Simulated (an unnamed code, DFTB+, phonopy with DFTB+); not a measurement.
# AgI (Iodargyrite): cheap methods against DFT phonons, part 2 of 4

What does a cheap method lose on the vibrations of AgI (Iodargyrite)?

unnamed code; DFT PBE, scalar-relativistic, plane waves, PAW (first level; the others are named where they enter).

So far. Step 2 (A probe with smearing): A gap of 1.4 eV opens on this mesh, so the crystal is taken as an insulator; the start stands at 1.8 GPa. Step 4 (Tight relaxation): The pressure is down to 5.4e-4 GPa, small enough for phonons.

The database entry behind the starting cell is an old determination (1935), so it need not match the best structure at ambient conditions.

## 5. Reference phonons by linear response

Linear response needs no supercell and no finite shift, so it serves as the reference. The response to a field is asked too, for the Born charges and infrared strengths. Its interpolated bands hold the LO-TO term, so only solved modes are compared with the displaced cells.

input.yaml reads:

```yaml
crystal:
  lattice:
    - [4.6851566864, 0.0, 0.0]
    - [-2.3425783432, 4.0574647111, 0.0]
    - [0.0, 0.0, 7.6631060959]
  atoms:
    - { symbol: Ag, position: [0.6666666667, 0.3333333333, 0.6276225899] }
    - { symbol: Ag, position: [0.3333333333, 0.6666666667, 0.1276225899] }
    - { symbol: I, position: [0.6666666667, 0.3333333333, 0.0023774101] }
    - { symbol: I, position: [0.3333333333, 0.6666666667, 0.5023774101] }
kpoints:
  mp_grid: { grid: [6, 6, 4] }
hamiltonian:
  xc: pbe
scf:
  occupations: { method: fixed }
output:
  eigenvalues: true
phonons:
  method: dfpt
  dielectric: true
  rigid_motions: translations
  qmesh: [3, 3, 2]
  temperatures: { t_max: 1000, t_step: 50 }
  qpath:
    path:
      - [[0.0, 0.0, 0.0], [0.5, 0.0, 0.0], [0.33333333, 0.33333333, 0.0], [0.0, 0.0, 0.0], [0.0, 0.0, 0.5], [0.5, 0.0, 0.5], [0.33333333, 0.33333333, 0.5], [0.0, 0.0, 0.5]]
      - [[0.5, 0.0, 0.5], [0.5, 0.0, 0.0]]
      - [[0.33333333, 0.33333333, 0.5], [0.33333333, 0.33333333, 0.0]]
    npoints: 12
```

Launch:

```bash
$ dft run input.yaml --threads 2 --pin off --max-ram 5120MiB --backend cpu --events-out ev --progress --plain --runs-dir out
```

Numbers of over 12 decimals in the logs are rounded to 6 here.

What it wrote:

```text
Warning: phonons: the dynamical matrix that this run interpolates holds no multipole term above the dipole-dipole one, and a site of this crystal is no centre of inversion, so its interpolated transverse optical and acoustic branches and sound speeds can stay off near Gamma, and the density of states and the thermodynamics with them. What a run solves at a wave vector of phonons.qpoints, Gamma apart, where the deck admits one, is free of this, and under fd what a larger phonons.supercell samples
[...]
Crystal: 4 atoms, lattice volume = 145.675 Å³
Basis set: ecut = 420 eV, 2839 PW (Γ), exchange–correlation on 64×64×108 points (8 copies of the dense FFT grid, shifted against one another)
Bands: 44, of which v1, the nominal top of the filled ones, is band 36 counted from 1 (35 counted from 0)
Symmetry: 12 space group operations
k-points: 47 of 144 (irreducible under 2 space group operations, time reversal used)
[...]
SCF iter   1: F=—  HF=-30208.009761 eV  |F-HF|=—  |Δ(HF+E_count)|=         —  Δρ=9.22e-4  dr2=2.23e-3  ethr=1.77e-3  ⟨swp⟩=5.2  Hψ=6916  notcnv=0  defer=278
[...]
SCF iter  10: F=-30208.010586 eV  HF=-30208.010586 eV  |F-HF|=2.55e-11  |Δ(HF+E_count)|=  5.93e-10  Δρ=9.34e-8  dr2=1.79e-11  ethr=1.00e-12  ⟨swp⟩=14.9  Hψ=15575  notcnv=0
SCF 1 converged in 10 iterations: F = -30208.010586 eV  dr2 = 1.79e-11
[...]
DFPT response loops at Γ: preconditioner auto → none (the input reference at scf.mixing.eps_inf says where Resta's filter doesn't serve); β = 0.50; Broyden in place of MSR1
── the response to a field inside a basis, on 10×10×6 k-points: an SCF that follows is theirs, and a resumed run solves both again ──
Bands: 37, of which v1, the nominal top of the filled ones, is band 36 counted from 1 (35 counted from 0)
k-points: 90 of 600 (irreducible under 4 space group operations, time reversal used)
[...]
Eigensolver: Dense (90 Hₖ)
SCF iter   1: F=—  HF=-30207.953079 eV  |F-HF|=—  |Δ(HF+E_count)|=         —  Δρ=1.80e-4  dr2=1.20e-5  ethr=1.00e-1
[...]
SCF iter   4: F=-30207.953103 eV  HF=-30207.953103 eV  |F-HF|=5.50e-8  |Δ(HF+E_count)|=   1.84e-7  Δρ=3.67e-6  dr2=3.61e-8  ethr=4.72e-10
SCF 1 converged in 4 iterations: F = -30207.953103 eV  dr2 = 3.61e-8
[...]
WARN: field response: ε∞ stands inside a basis, on 10×10×6 points; the force constants stand on the 6×6×4 k-mesh, whose period is 11.08 times the interband length at k = (0.0000, 0.0000, 0.0000), direct gap 1.367 eV, under 14: take them and everything formed from them as unconverged, and compare with a denser kpoints.mp_grid
NSCF: frozen V_eff on 21 k-points
[...]
SCF converged after 10 iterations
Free energy (F): -30208.010586 eV
[...]
Internal energy: -30208.010586 eV  (E = F + TS)
E sigma→0 (E₀):  -30208.010586 eV
Fermi energy:    5.923428 eV
[...]
--- Band table (eV; the first three rows and the last of 47) ---
  k-point 0: bands = [... 32 lower, 5.2888, 5.8656, 5.9234, 5.9234, 7.2900, 8.5962, 11.7856, 11.7856, ... 4 higher]
  k-point 1: bands = [... 32 lower, 5.3779, 5.3779, 5.8261, 5.8261, 7.9095, 8.6354, 11.5737, 11.8500, ... 4 higher]
  k-point 2: bands = [... 32 lower, 5.5980, 5.5980, 5.5980, 5.5980, 8.5586, 8.5586, 11.5757, 11.5757, ... 4 higher]
  k-point 46: bands = [... 32 lower, 4.1317, 4.4184, 4.8985, 5.0719, 9.4652, 10.0390, 11.0675, 11.3316, ... 4 higher]
--- Phonons (Γ-DFPT): 4 representative perturbations + reference, on 47 of 144 k-points (Σ response iterations 13) ---
  k mesh reduced under 2 symmetry operations, with k and −k counted as one. Each operation leaves every solved perturbation unchanged. A smaller set is not considered because the run solves the response to a homogeneous field
  ASR residual: 7.704e-5 → 0.000e0 eV/Å²; symmetrization residual: 2.702e-5 eV/Å²
  ASR residual per site (eV/Å²): 7.70e-5 7.70e-5 3.77e-5 3.77e-5
  Γ frequencies (cm⁻¹): 0.00 0.00 0.00 21.14 21.14 71.73 89.61 90.95 90.95 95.41 95.41 109.14
  ε∞ (high-frequency dielectric tensor):
        5.026395    -0.000000    -0.000000
       -0.000000     5.026395     0.000000
       -0.000000     0.000000     5.091293
  ε⁰ (static dielectric tensor: ions relaxed, cell fixed):
        7.219595    -0.000000    -0.000000
       -0.000000     7.219595     0.000000
       -0.000000     0.000000     7.489964
  ε⁰ − ε∞ (ionic part):
        2.193200    -0.000000    -0.000000
       -0.000000     2.193200     0.000000
       -0.000000     0.000000     2.398671
  softest optical mode at Γ: 21.14 cm⁻¹; the repairs (sum rule, projections) moved no ω² at Γ by more than (1.01 cm⁻¹)²
  Born effective charges Z* (e; rows j = field, columns β = displacement):
    site 0:
         1.25128   -0.00000   -0.00000
        -0.00000    1.25128    0.00000
        -0.00000    0.00000    1.28930
    site 1:
         1.25128   -0.00000   -0.00000
        -0.00000    1.25128   -0.00000
        -0.00000   -0.00000    1.28930
    site 2:
        -1.25128    0.00000    0.00000
         0.00000   -1.25128   -0.00000
         0.00000    0.00000   -1.28930
    site 3:
        -1.25128    0.00000    0.00000
         0.00000   -1.25128    0.00000
         0.00000   -0.00000   -1.28930
  Z* charge neutrality: 4.532e-3 e pre-enforcement
  solved inside a basis spanned on kpoints, on 10×10×6 k-points, its susceptibility summed on 14×14×8: ε∞ is read to err by 1.8e-2, Z* by 2.3e-2 e (field_mesh: kpoints solves on kpoints); Z* is corrected for what the basis lacks
  optical modes at Γ without the LO–TO term, one row a degenerate level:
      ω (cm⁻¹)  modes    IR ((D/Å)²/amu)
         21.14      2             0.0000
         71.73      1             0.0000
         89.61      1             1.3155
         90.95      2             2.4780
         95.41      2             0.0000
        109.14      1             0.0000
  optical modes at Γ + LO–TO along q̂ = [1.0000, 0.0000, 0.0000]:
      ω (cm⁻¹)  modes    IR ((D/Å)²/amu)
         21.14      2             0.0000
         71.73      1             0.0000
         89.61      1             1.3155
         90.95      1             1.2390
         95.41      2             0.0000
        109.00      1             1.2390
        109.14      1             0.0000
  optical modes at Γ + LO–TO along q̂ = [0.0000, 1.0000, 0.0000]:
      ω (cm⁻¹)  modes    IR ((D/Å)²/amu)
         21.14      2             0.0000
         71.73      1             0.0000
         89.61      1             1.3155
         90.95      1             1.2390
         95.41      2             0.0000
        109.00      1             1.2390
        109.14      1             0.0000
  optical modes at Γ + LO–TO along q̂ = [0.0000, 0.0000, 1.0000]:
      ω (cm⁻¹)  modes    IR ((D/Å)²/amu)
         21.14      2             0.0000
         71.73      1             0.0000
         90.95      2             2.4780
         95.41      2             0.0000
        108.68      1             1.3155
        109.14      1             0.0000
--- Phonons (arbitrary-q DFPT): 6 irreducible q on the 3×3×2 mesh ---
  q = [0.0000, 0.0000, 0.0000] (star 1, of the zone-centre solve; hermiticity 1.47e-5, symmetrization 4.06e-6): -0.00 -0.00 -0.00 21.14 21.14 71.73 89.61 90.95 90.95 95.41 95.41 109.14
  q = [0.0000, 0.0000, -0.5000] (star 1, 4 solved perturbations in 142 linear systems a pass and spin channel, the states on 47 of 144 k-point pairs; hermiticity 2.04e-5, symmetrization 9.98e-11): 17.11 17.11 17.11 17.11 52.25 52.25 92.97 92.97 92.97 92.97 108.57 108.57
  q = [0.0000, 0.3333, 0.0000] (star 6, 12 solved perturbations on 84 of 144 k-point pairs; hermiticity 4.70e-5, symmetrization 3.64e-6): 19.20 23.38 26.67 34.39 57.83 78.64 95.15 95.54 98.35 101.64 106.65 109.95
[...]
sum rule: each row above includes the acoustic sum rule's correction from the zone centre's row sums; it moved no ω² by more than (0.44 cm⁻¹)²
  mesh force constants: q→R imaginary residual 1.15e-16; ASR residual 7.704e-5 → 0.000e0 eV/Å²; symmetrization residual 4.885e-15 eV/Å²
  interpolated dispersion: 112 rows × 12 modes
  density of states and harmonic sums: on the 15×15×8 q-mesh, interpolated from the force constants of a 3×3×2 supercell (with the dipole–dipole term)
  largest difference from the sums on the solved wave vectors: F 5.49e-2 eV, S 6.91e-5 and C_V 1.42e-5 eV/K
  zero-point energy: 0.052541 eV/cell   skipped modes (ω ≤ 0): 3   left out of the sums: 1.39e-4 of the cell's modes: C_V's classical limit lies that fraction below 3 k_B per atom; for a crystal, a wire or a layer, F and S can be off by more, and a phonons.interpolated_qmesh denser along its periods is the remedy for the sampling
```

Run time: 9 min. Hardware: 2 threads of Intel Xeon 6975P-C (Granite Rapids), shared host; peak memory 1.6 GiB; 18 min of CPU time.

Worked out from the results:

```
sum-rule residual before enforcement                         : 7.70e-5 eV/Å²
miss of the charge sum rule                                  : 0.004532 e
estimated error of the dielectric tensor                     : 0.01779
estimated error of the Born charges                          : 0.02251 e
lowest frequency on the path                                 : 0 cm⁻¹
share of modes beyond 3i cm⁻¹ on the dense interpolated mesh : 0
mean frequency                                               : 70.6 cm⁻¹
Debye temperature (second moment)                            : 146 K
logarithmic mean frequency                                   : 59.4 cm⁻¹
highest optical zone-centre mode (no LO-TO term)             : 109.1 cm⁻¹
lowest optical zone-centre mode                              : 21.14 cm⁻¹
mean high-frequency dielectric constant                      : 5.048
largest Born charge in size (third of the trace)             : 1.264 e
mean static dielectric constant                              : 7.310
```

Frequencies (cm⁻¹) at each irreducible wavevector; negative means imaginary. Frequencies by wavevector:

| q (fractions) | star | mode 1 | mode 2 | mode 3 | mode 4 | mode 10 | mode 11 | mode 12 |
| --- | --- | --- | --- | --- | --- | --- | --- | --- |
| 0 0 0 | 1 | 0 | 0 | 0 | 21.14 | 95.41 | 95.41 | 109.1 |
| 0 0 -0.5 | 1 | 17.11 | 17.11 | 17.11 | 17.11 | 92.97 | 108.6 | 108.6 |
| 0 0.3333 0 | 6 | 19.2 | 23.38 | 26.67 | 34.39 | 101.6 | 106.7 | 110 |
| 0 0.3333 -0.5 | 6 | 24.78 | 24.78 | 26.82 | 26.82 | 99.87 | 106.2 | 106.2 |
| 0.3333 0.3333 0 | 2 | 31.1 | 31.1 | 31.6 | 33.43 | 104.1 | 104.1 | 111 |
| 0.3333 0.3333 -0.5 | 2 | 23.29 | 23.29 | 33.52 | 33.52 | 101 | 107.3 | 107.3 |

No LO-TO term; unit eigenvectors of the mass-weighted matrix. Modes at Γ, with each element's share of the kinetic energy:

| mode | frequency (cm⁻¹) | Ag % | I % |
| --- | --- | --- | --- |
| 1 | 0.0 | 46 | 54 |
| 2 | 0.0 | 46 | 54 |
| 3 | 0.0 | 46 | 54 |
| 4 | 21.1 | 56 | 44 |
| 5 | 21.1 | 56 | 44 |
| 6 | 71.7 | 80 | 20 |
| 7 | 89.6 | 54 | 46 |
| 8 | 90.9 | 54 | 46 |
| 9 | 90.9 | 54 | 46 |
| 10 | 95.4 | 44 | 56 |
| 11 | 95.4 | 44 | 56 |
| 12 | 109.1 | 20 | 80 |

Displacements in mode 5 (21.1 cm⁻¹), the largest set to 1:
```
Ag1  1.00 -0.56  0.00
Ag2 -1.00  0.56  0.00
I3  -0.81  0.45  0.00
I4   0.81 -0.45  0.00
```

Displacements in mode 9 (90.9 cm⁻¹), the largest set to 1:
```
Ag1  1.00 -0.57  0.00
Ag2  1.00 -0.57  0.00
I3  -0.85  0.48  0.00
I4  -0.85  0.48  0.00
```

Transverse modes. Infrared lines, with heights relative to the strongest:

| position (cm⁻¹) | IR intensity ((D/Å)²/amu), degenerate modes summed, relative |
| --- | --- |
| 21 | 0.0 |
| 72 | 0.0 |
| 90 | 53 |
| 91 | 100 |
| 95 | 0.0 |
| 109 | 0.0 |

The lowest mode on the 3×3×2 mesh, acoustic ones at Γ apart, lies at 17 cm⁻¹.

## 6. Atoms to rest in the given cell, DFTB+ GFN1-xTB

The cell is kept, and the atoms are brought to rest at this level, so that the force constants belong to its own geometry. Extended tight binding keeps a minimal basis and fitted matrix elements, to save cost against DFT; its parameters were fitted to molecules.

This step: GFN1-xTB tight binding, periodic (DFTB+ 25.1).

relax.py reads:

```python
import os
import numpy as np
from ase.io import read, write
from ase.units import Rydberg
from ase.calculators.dftb import Dftb
from ase.constraints import FixSymmetry
from ase.optimize import BFGS

def calculator(label):
    return Dftb(label=label, directory=label, kpts={'size': (6, 6, 4), 'gamma': True}, Hamiltonian_='xTB', Hamiltonian_Method='GFN1-xTB', Hamiltonian_SCCTolerance=1e-8, Hamiltonian_MaxSCCIterations=200, Hamiltonian_Filling='Fermi { Temperature [K] = 300 }', Hamiltonian_Mixer='Broyden { MixingParameter = 0.1 }')

atoms = read('POSCAR')
atoms.set_constraint(FixSymmetry(atoms))
atoms.calc = calculator('relax')
opt = BFGS(atoms, trajectory='relax.traj')
if not opt.run(fmax=0.002, steps=60):
    raise RuntimeError('relaxation not converged')
print('cell', atoms.cell.cellpar().round(4), 'volume per atom', round(atoms.get_volume() / len(atoms), 4))
atoms.set_constraint()
if not os.environ.get('OMPI_COMM_WORLD_RANK', '0').strip('0'):
    write('POSCAR_relaxed', atoms, format='vasp', direct=True, parallel=False)
```

POSCAR reads:

```
Ag I 
 1.0000000000000000
     4.6851566863820659   -0.0000000000288631    0.0000000000000000
    -2.3425783431660370    4.0574647111318223   -0.0000000000000000
     0.0000000000000000    0.0000000000000000    7.6631060958659116
 Ag  I  
   2   2
Direct
  0.6666666666666667  0.3333333333333333  0.6276225898763033
  0.3333333333333335  0.6666666666666667  0.1276225898763033
  0.6666666666666667  0.3333333333333333  0.0023774101236967
  0.3333333333333335  0.6666666666666667  0.5023774101236966
```

Launch:

```bash
$ OMP_NUM_THREADS=2 python relax.py
```

What it wrote:

```text
[clock times left out]
Step          Energy          fmax
BFGS:    0     -429.959432        0.011785
BFGS:    1     -429.959440        0.010341
BFGS:    2     -429.959465        0.000059
cell [  4.6852   4.6852   7.6631  90.      90.     120.    ] volume per atom 36.4186
```

No atom moved by 0.005 Å in the relaxation.

The free energy falls by 0.0 meV an atom, and the optimiser's largest gradient ends at 5.9e-5 eV/Å.

## 7. Forces on displaced supercells, DFTB+ GFN1-xTB

Moving one atom of a 3×3×2 supercell by 0.01 Å and reading all forces gives a row of force constants; symmetry keeps the number of cells small.

forces.py reads:

```python
import os
import numpy as np
from ase.io import read, write
from ase.units import Rydberg
from ase.calculators.dftb import Dftb
from glob import glob

def calculator(label):
    return Dftb(label=label, directory=label, kpts={'size': (2, 2, 2), 'gamma': True}, Hamiltonian_='xTB', Hamiltonian_Method='GFN1-xTB', Hamiltonian_SCCTolerance=1e-8, Hamiltonian_MaxSCCIterations=200, Hamiltonian_Filling='Fermi { Temperature [K] = 300 }', Hamiltonian_Mixer='Broyden { MixingParameter = 0.1 }')

forces = []
for name in sorted(glob('POSCAR-*')):
    atoms = read(name, format='vasp')
    atoms.calc = calculator(name.replace('POSCAR', 'disp'))
    forces.append(atoms.get_forces())
    print(name, 'energy', round(atoms.get_potential_energy(), 6), 'eV  largest force', round(float(abs(forces[-1]).max()), 5), 'eV/A', flush=True)
np.save('forces.npy', np.array(forces))
```

POSCAR reads:

```
Ag I 
 1.0000000000000000
     4.6851566867724026    0.0000000000000000    0.0000000000000000
    -2.3425783183862010    4.0574647258891892    0.0000000000000000
     0.0000000000000000    0.0000000000000000    7.6631061000000003
 Ag  I  
   2   2
Direct
  0.6666666666666665  0.3333333333333333  0.6278020000000000
  0.3333333333333333  0.6666666666666666  0.1278020000000000
  0.6666666666666665  0.3333333333333333  0.0021979999999999
  0.3333333333333333  0.6666666666666666  0.5021980000000000
```

displace.py reads:

```python
import phonopy
from phonopy.interface.calculator import read_crystal_structure, write_supercells_with_displacements
cell, info = read_crystal_structure('POSCAR', interface_mode='vasp')
ph = phonopy.Phonopy(cell, supercell_matrix=[3, 3, 2], primitive_matrix='P')
ph.generate_displacements(distance=0.01)
write_supercells_with_displacements('vasp', ph.supercell, ph.supercells_with_displacements)
ph.save('phonopy_disp.yaml')
print(len(ph.supercells_with_displacements), 'displaced supercells of', len(ph.supercell), 'atoms')
```

Launch:

```bash
$ python displace.py
$ OMP_NUM_THREADS=2 python forces.py
```

What it wrote:

```text
POSCAR-001 energy -7739.270123 eV  largest force 0.03608 eV/A
POSCAR-002 energy -7739.270124 eV  largest force 0.03543 eV/A
POSCAR-003 energy -7739.270077 eV  largest force 0.04231 eV/A
POSCAR-004 energy -7739.270077 eV  largest force 0.043 eV/A
```

The largest force components lie between 0.035 and 0.043 eV/Å.

(Continued in part 3 of 4.)

[Host names and launcher messages were left out of these logs when they were recorded.]

[Logs are printed without paths, hosts, clocks, repeated set-up lines and the standing remarks that a program may print on its own settings, such as how far it seeks lower states.]

[Hosts, paths, dates, database ids (printed as entryN), source tags and the programs' standing remarks are cut or masked in the printed files.]
